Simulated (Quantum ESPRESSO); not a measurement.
## Band extrema and thermoelectric coefficients of Si (3C polytype, cell built by hand)

Aim: where do the bands of Si (3C polytype, cell built by hand) have their extrema, how heavy are electrons and holes, and what Seebeck coefficient follows?

Calculated with Quantum ESPRESSO 7.5; DFT PBEsol, scalar-relativistic, plane waves, GBRV ultrasoft pseudopotentials.

**Measured values to reproduce.**

“Enhanced near-infrared absorber: two-step fabricated structured black silicon and its device application” (2018, pmc:6179974) reports for Si, diamond cubic, by absorptance spectroscopy with Tauc analysis (unstructured n-type silicon wafer, reference for black silicon, 300 K): band gap (indirect optical gap from Tauc plot of Kubelka-Munk function) 1.12 eV [Extrapolated Tauc tangent of Kubelka-Munk function at room temperature; phonon-assisted …].

**1. Set-up**

Symmetry: Fd-3m, No. 227, cubic system. Conventional cell: a = 5.431 Å, b = 5.431 Å, c = 5.431 Å, α = 90.00°, β = 90.00°, γ = 90.00°. Si has 4 Si at 2.35 Å nearest.

**2. A first look on a coarse mesh**

A cheap first run: it tells metal from semiconductor and sets the mesh and the occupations of what follows.

probe.in

```
&control
   calculation = 'scf'
   prefix = 'x'
   outdir = './tmp'
   pseudo_dir = './pseudo'
   tprnfor = .true.
   tstress = .true.
   verbosity = 'high'
/
&system
   ibrav = 0
   nat = 2
   ntyp = 1
   ecutwfc = 40.0
   ecutrho = 240.0
   occupations = 'smearing'
   smearing = 'gaussian'
   degauss = 0.01
/
&electrons
   conv_thr = 1.0d-07
   mixing_beta = 0.7
   electron_maxstep = 100
/
ATOMIC_SPECIES
 Si     28.0850  Si.upf
CELL_PARAMETERS angstrom
     0.000000000    2.715290000    2.715290000
     2.715290000    0.000000000    2.715290000
     2.715290000    2.715290000    0.000000000
ATOMIC_POSITIONS crystal
 Si     0.750000000   0.750000000   0.750000000
 Si     0.500000000   0.500000000   0.500000000
K_POINTS automatic
 6 6 6 0 0 0
```

Run with:

```sh
$ OMP_NUM_THREADS=1 mpirun -n 4 pw.x -nk 4 -in probe.in > probe.out
```

What it wrote:

```text
Program PWSCF v.7.5

     This program is part of the open-source Quantum ESPRESSO suite
     for quantum simulation of materials; please cite
         "P. Giannozzi et al., J. Phys.:Condens. Matter 21 395502 (2009);
         "P. Giannozzi et al., J. Phys.:Condens. Matter 29 465901 (2017);
         "P. Giannozzi et al., J. Chem. Phys. 152 154105 (2020);
     in publications or presentations arising from this work. More details at

     Message from routine setup:
     using ibrav=0 with symmetry is DISCOURAGED, use correct ibrav instead

     G-vector sticks info
     --------------------
     sticks:   dense  smooth     PW     G-vecs:    dense   smooth      PW
     Sum         859     583    187                16889     9257    1639

     Using Slab Decomposition

     bravais-lattice index     =            0
     lattice parameter (alat)  =       7.2565  a.u.
     unit-cell volume          =     270.1937 (a.u.)^3
     number of atoms/cell      =            2
     number of atomic types    =            1
     number of electrons       =         8.00
     number of Kohn-Sham states=            8
     kinetic-energy cutoff     =      40.0000  Ry
     charge density cutoff     =     240.0000  Ry
     scf convergence threshold =      1.0E-07
     mixing beta               =       0.7000
     number of iterations used =            8  plain     mixing
     Exchange-correlation= SLA  PW   PSX  PSC
                           (   1   4  10   8   0   0   0)

     celldm(1)=   7.256548  celldm(2)=   0.000000  celldm(3)=   0.000000
     celldm(4)=   0.000000  celldm(5)=   0.000000  celldm(6)=   0.000000

     crystal axes: (cart. coord. in units of alat)
               a(1) = (   0.000000   0.707107   0.707107 )
               a(2) = (   0.707107   0.000000   0.707107 )
               a(3) = (   0.707107   0.707107   0.000000 )

     reciprocal axes: (cart. coord. in units 2 pi/alat)
               b(1) = ( -0.707107  0.707107  0.707107 )
               b(2) = (  0.707107 -0.707107  0.707107 )
               b(3) = (  0.707107  0.707107 -0.707107 )

     PseudoPot. # 1 for Si read from file:
     ./pseudo/Si.upf
     Pseudo is Ultrasoft + core correction, Zval =  4.0
     Using radial grid of  899 points,  6 beta functions with:
                l(1) =   0
                l(2) =   0
                l(3) =   1
                l(4) =   1
                l(5) =   2
                l(6) =   2
     Q(r) pseudized with  8 coefficients,  rinner =    0.900   0.900   0.900
                                                       0.900   0.900

     atomic species   valence    mass     pseudopotential
     Si                4.00    28.08500     Si( 1.00)

     48 Sym. Ops., with inversion, found (24 have fractional translation)

                                    s                        frac. trans.

      isym =  1     identity

 cryst.   s( 1) = (     1          0          0      )
                  (     0          1          0      )
                  (     0          0          1      )

 cart.    s( 1) = (  1.0000000 -0.0000000  0.0000000 )
                  ( -0.0000000  1.0000000  0.0000000 )
                  ( -0.0000000  0.0000000  1.0000000 )

      isym =  2     180 deg rotation - cart. axis [0,0,1]

 cryst.   s( 2) = (     0          1         -1      )
                  (     1          0         -1      )
                  (     0          0         -1      )

 cart.    s( 2) = ( -1.0000000  0.0000000  0.0000000 )
                  (  0.0000000 -1.0000000  0.0000000 )
                  (  0.0000000 -0.0000000  1.0000000 )

      isym =  3     180 deg rotation - cart. axis [0,1,0]

 cryst.   s( 3) = (     0         -1          1      )
                  (     0         -1          0      )
                  (     1         -1          0      )

 cart.    s( 3) = ( -1.0000000 -0.0000000 -0.0000000 )
                  (  0.0000000  1.0000000 -0.0000000 )
                  (  0.0000000  0.0000000 -1.0000000 )

      isym =  4     180 deg rotation - cart. axis [1,0,0]

 cryst.   s( 4) = (    -1          0          0      )
                  (    -1          0          1      )
                  (    -1          1          0      )

 cart.    s( 4) = (  1.0000000  0.0000000 -0.0000000 )
                  ( -0.0000000 -1.0000000 -0.0000000 )
                  ( -0.0000000 -0.0000000 -1.0000000 )

      isym =  5     180 deg rotation - cart. axis [1,1,0]

 cryst.   s( 5) = (    -1          0          1      )    f =( -0.2500000 )
                  (     0         -1          1      )       ( -0.2500000 )
                  (     0          0          1      )       ( -0.2500000 )

 cart.    s( 5) = ( -0.0000000  1.0000000 -0.0000000 )    f =( -0.3535534 )
                  (  1.0000000 -0.0000000 -0.0000000 )       ( -0.3535534 )
                  (  0.0000000 -0.0000000 -1.0000000 )       ( -0.3535534 )

      isym =  6     180 deg rotation - cart. axis [1,-1,0]

 cryst.   s( 6) = (     0         -1          0      )    f =( -0.2500000 )
                  (    -1          0          0      )       ( -0.2500000 )
                  (     0          0         -1      )       ( -0.2500000 )

 cart.    s( 6) = (  0.0000000 -1.0000000 -0.0000000 )    f =( -0.3535534 )
                  ( -1.0000000  0.0000000 -0.0000000 )       ( -0.3535534 )
                  ( -0.0000000  0.0000000 -1.0000000 )       ( -0.3535534 )

      isym =  7      90 deg rotation - cart. axis [0,0,-1]

 cryst.   s( 7) = (     0          1          0      )    f =( -0.2500000 )
                  (     0          1         -1      )       ( -0.2500000 )
                  (    -1          1          0      )       ( -0.2500000 )

 cart.    s( 7) = (  0.0000000  1.0000000  0.0000000 )    f =( -0.3535534 )
                  ( -1.0000000 -0.0000000  0.0000000 )       ( -0.3535534 )
                  ( -0.0000000 -0.0000000  1.0000000 )       ( -0.3535534 )

      isym =  8      90 deg rotation - cart. axis [0,0,1]

 cryst.   s( 8) = (     1          0         -1      )    f =( -0.2500000 )
                  (     1          0          0      )       ( -0.2500000 )
                  (     1         -1          0      )       ( -0.2500000 )

 cart.    s( 8) = ( -0.0000000 -1.0000000  0.0000000 )    f =( -0.3535534 )
                  (  1.0000000  0.0000000  0.0000000 )       ( -0.3535534 )
                  (  0.0000000  0.0000000  1.0000000 )       ( -0.3535534 )

      isym =  9     180 deg rotation - cart. axis [1,0,1]

 cryst.   s( 9) = (    -1          1          0      )    f =( -0.2500000 )
[...]
occupation numbers
     1.0000   0.9984   0.9984   0.9984   0.0000   0.0000   0.0000   0.0000

          k = 0.1179 0.1179-0.1179 (  1167 PWs)   bands (ev):

    -5.4712   3.7561   5.7010   5.7010   8.4437   9.3254   9.3254  11.5510

     occupation numbers
     1.0000   1.0000   1.0000   1.0000   0.0000   0.0000   0.0000   0.0000

          k = 0.2357 0.2357-0.2357 (  1149 PWs)   bands (ev):

    -4.4504   0.7892   5.1493   5.1493   7.8463   9.6086   9.6086  13.8638

     occupation numbers
     1.0000   1.0000   1.0000   1.0000   0.0000   0.0000   0.0000   0.0000

          k =-0.3536-0.3536 0.3536 (  1158 PWs)   bands (ev):

    -3.4849  -0.8595   4.9514   4.9514   7.6196   9.4337   9.4337  13.6726

     occupation numbers
     1.0000   1.0000   1.0000   1.0000   0.0000   0.0000   0.0000   0.0000

          k = 0.2357 0.0000-0.0000 (  1162 PWs)   bands (ev):

    -5.3479   4.1134   4.9484   4.9484   7.7820  10.3797  10.4681  10.4681

     occupation numbers
     1.0000   1.0000   1.0000   1.0000   0.0000   0.0000   0.0000   0.0000

          k = 0.3536 0.1179-0.1179 (  1151 PWs)   bands (ev):

    -4.5292   1.7017   4.1381   4.3931   8.0392  10.1486  10.6139  11.1905

     occupation numbers
     1.0000   1.0000   1.0000   1.0000   0.0000   0.0000   0.0000   0.0000

          k =-0.2357-0.4714 0.4714 (  1153 PWs)   bands (ev):

    -3.3278  -0.4840   3.3474   4.3653   8.1099  10.2080  10.7247  12.5004

     occupation numbers
     1.0000   1.0000   1.0000   1.0000   0.0000   0.0000   0.0000   0.0000

          k =-0.1179-0.3536 0.3536 (  1156 PWs)   bands (ev):

    -3.7169   0.1208   3.0718   4.8499   8.5317  10.2063  10.3319  13.3604

     occupation numbers
     1.0000   1.0000   1.0000   1.0000   0.0000   0.0000   0.0000   0.0000

          k = 0.0000-0.2357 0.2357 (  1147 PWs)   bands (ev):

[...]
occupation numbers
[...]
k = 0.4714 0.0000-0.0000 (  1150 PWs)   bands (ev):

[...]
occupation numbers
[...]
k =-0.1179-0.5893 0.5893 (  1149 PWs)   bands (ev):

[...]
occupation numbers
[...]
k =-0.0000-0.4714 0.4714 (  1141 PWs)   bands (ev):

[...]
occupation numbers
[...]
k =-0.7071 0.0000 0.0000 (  1162 PWs)   bands (ev):

    -1.6745  -1.6745   3.2805   3.2805   6.7503   6.7503  16.2098  16.2098

     occupation numbers
     1.0000   1.0000   1.0000   1.0000   0.0006   0.0006   0.0000   0.0000

          k =-0.2357-0.4714 0.7071 (  1151 PWs)   bands (ev):

    -3.5343   0.5027   2.5377   3.8316   8.9340   9.7713  10.3352  13.1775

     occupation numbers
     1.0000   1.0000   1.0000   1.0000   0.0000   0.0000   0.0000   0.0000

          k =-0.1179-0.3536 0.5893 (  1152 PWs)   bands (ev):

    -2.5404  -0.7058   2.0947   3.3570   9.4202   9.6469  12.1787  12.6121

     occupation numbers
     1.0000   1.0000   1.0000   1.0000   0.0000   0.0000   0.0000   0.0000

          k =-0.7071 0.2357 0.0000 (  1154 PWs)   bands (ev):

    -1.5504  -1.5504   2.4614   2.4614   8.8159   8.8159  12.8568  12.8568

     occupation numbers
     1.0000   1.0000   1.0000   1.0000   0.0000   0.0000   0.0000   0.0000

     the Fermi energy is     6.4395 ev

!    total energy              =     -19.11811347 Ry
     estimated scf accuracy    <          6.0E-09 Ry
     smearing contrib. (-TS)   =      -0.00000220 Ry
     internal energy E=F+TS    =     -19.11811127 Ry

     The total energy is F=E-TS. E is the sum of the following terms:
     one-electron contribution =       5.10938689 Ry
     hartree contribution      =       1.09897300 Ry
     xc contribution           =      -8.52932160 Ry
     ewald contribution        =     -16.79714957 Ry

     convergence has been achieved in   5 iterations

     Forces acting on atoms (cartesian axes, Ry/au):

     atom    1 type  1   force =     0.00000000    0.00000000   -0.00000000
     atom    2 type  1   force =     0.00000000   -0.00000000   -0.00000000
     The non-local contrib.  to forces
     atom    1 type  1   force =    -0.00000000   -0.00000000   -0.00000000
     atom    2 type  1   force =     0.00000000    0.00000000   -0.00000000
     The ionic contribution  to forces
     atom    1 type  1   force =    -0.00000000    0.00000000    0.00000000
     atom    2 type  1   force =     0.00000000   -0.00000000    0.00000000
     The local contribution  to forces
     atom    1 type  1   force =    -0.00000000   -0.00000000   -0.00000000
     atom    2 type  1   force =    -0.00000000    0.00000000    0.00000000
     The core correction contribution to forces
     atom    1 type  1   force =     0.00000000   -0.00000000   -0.00000000
     atom    2 type  1   force =    -0.00000000    0.00000000   -0.00000000
     The Hubbard contrib.    to forces
     atom    1 type  1   force =     0.00000000    0.00000000    0.00000000
     atom    2 type  1   force =     0.00000000    0.00000000    0.00000000
     The SCF correction term to forces
     atom    1 type  1   force =    -0.00000000    0.00000000   -0.00000000
     atom    2 type  1   force =    -0.00000000    0.00000000    0.00000000

     Total force =     0.000000     Total SCF correction =     0.000000

     Computing stress (Cartesian axis) and pressure

          total   stress  (Ry/bohr**3)                   (kbar)     P=        1.54
   0.00001046   0.00000000   0.00000000            1.54        0.00        0.00
   0.00000000   0.00001046   0.00000000            0.00        1.54        0.00
   0.00000000   0.00000000   0.00001046            0.00        0.00        1.54

     kinetic stress (kbar)   2194.02      0.00      0.00
                                0.00   2194.02      0.00
                                0.00      0.00   2194.02

     local   stress (kbar)   -288.59      0.00     -0.00
                                0.00   -288.59      0.00
                               -0.00      0.00   -288.59

     nonloc. stress (kbar)   1940.29      0.00      0.00
                                0.00   1940.29      0.00
                                0.00      0.00   1940.29

     hartree stress (kbar)    199.44      0.00      0.00
                                0.00    199.44      0.00
                                0.00      0.00    199.44

     exc-cor stress (kbar)    993.84     -0.00      0.00
                               -0.00    993.84     -0.00
                                0.00     -0.00    993.84

     corecor stress (kbar)  -1989.10      0.00     -0.00
                                0.00  -1989.10     -0.00
                               -0.00     -0.00  -1989.10

     ewald   stress (kbar)  -3048.36     -0.00      0.00
                               -0.00  -3048.36     -0.00
                                0.00     -0.00  -3048.36

     hubbard stress (kbar)      0.00      0.00      0.00
                                0.00      0.00      0.00
                                0.00      0.00      0.00

     DFT-D   stress (kbar)      0.00      0.00      0.00
[...]
XDM     stress (kbar)      0.00      0.00      0.00
[...]
dft-nl  stress (kbar)      0.00      0.00      0.00
                                0.00      0.00      0.00
                                0.00      0.00      0.00

     TS-vdW  stress (kbar)      0.00      0.00      0.00
                                0.00      0.00      0.00
                                0.00      0.00      0.00

     MDB     stress (kbar)      0.00      0.00      0.00
                                0.00      0.00      0.00
                                0.00      0.00      0.00

     3D-RISM stress (kbar)      0.00      0.00      0.00
                                0.00      0.00      0.00
                                0.00      0.00      0.00

     Writing all to output data dir ./tmp/x.save/ :
     XML data file, charge density, pseudopotentials, collected wavefunctions

   JOB DONE.
```

Elapsed: 3.6 s, on 4 MPI ranks of Intel Xeon at 2.70GHz, shared host; peak memory 0.08 GiB; 12 s of CPU time.

This step gave:

```yaml
free_energy: -260.1152 eV
energy_per_atom: -130.0576 eV
volume_per_atom: 20.02 Å³
pressure: 0.154 GPa
gap_on_the_ground_state_mesh: 0.5936 eV
```

The cell starts near rest (0.2 GPa), and the mesh shows a gap of 0.59 eV.

(Continued in part 2 of 6.)

[Launcher and loader lines and one remark on files are left out of these logs.]

[Logs are printed without paths, hosts, clocks, repeated set-up lines and the standing remarks that a program may print on its own settings, such as how far it seeks lower states.]

[Hosts, paths, dates, database ids (printed as entryN), source tags and the programs' standing remarks are cut or masked in the printed files.]
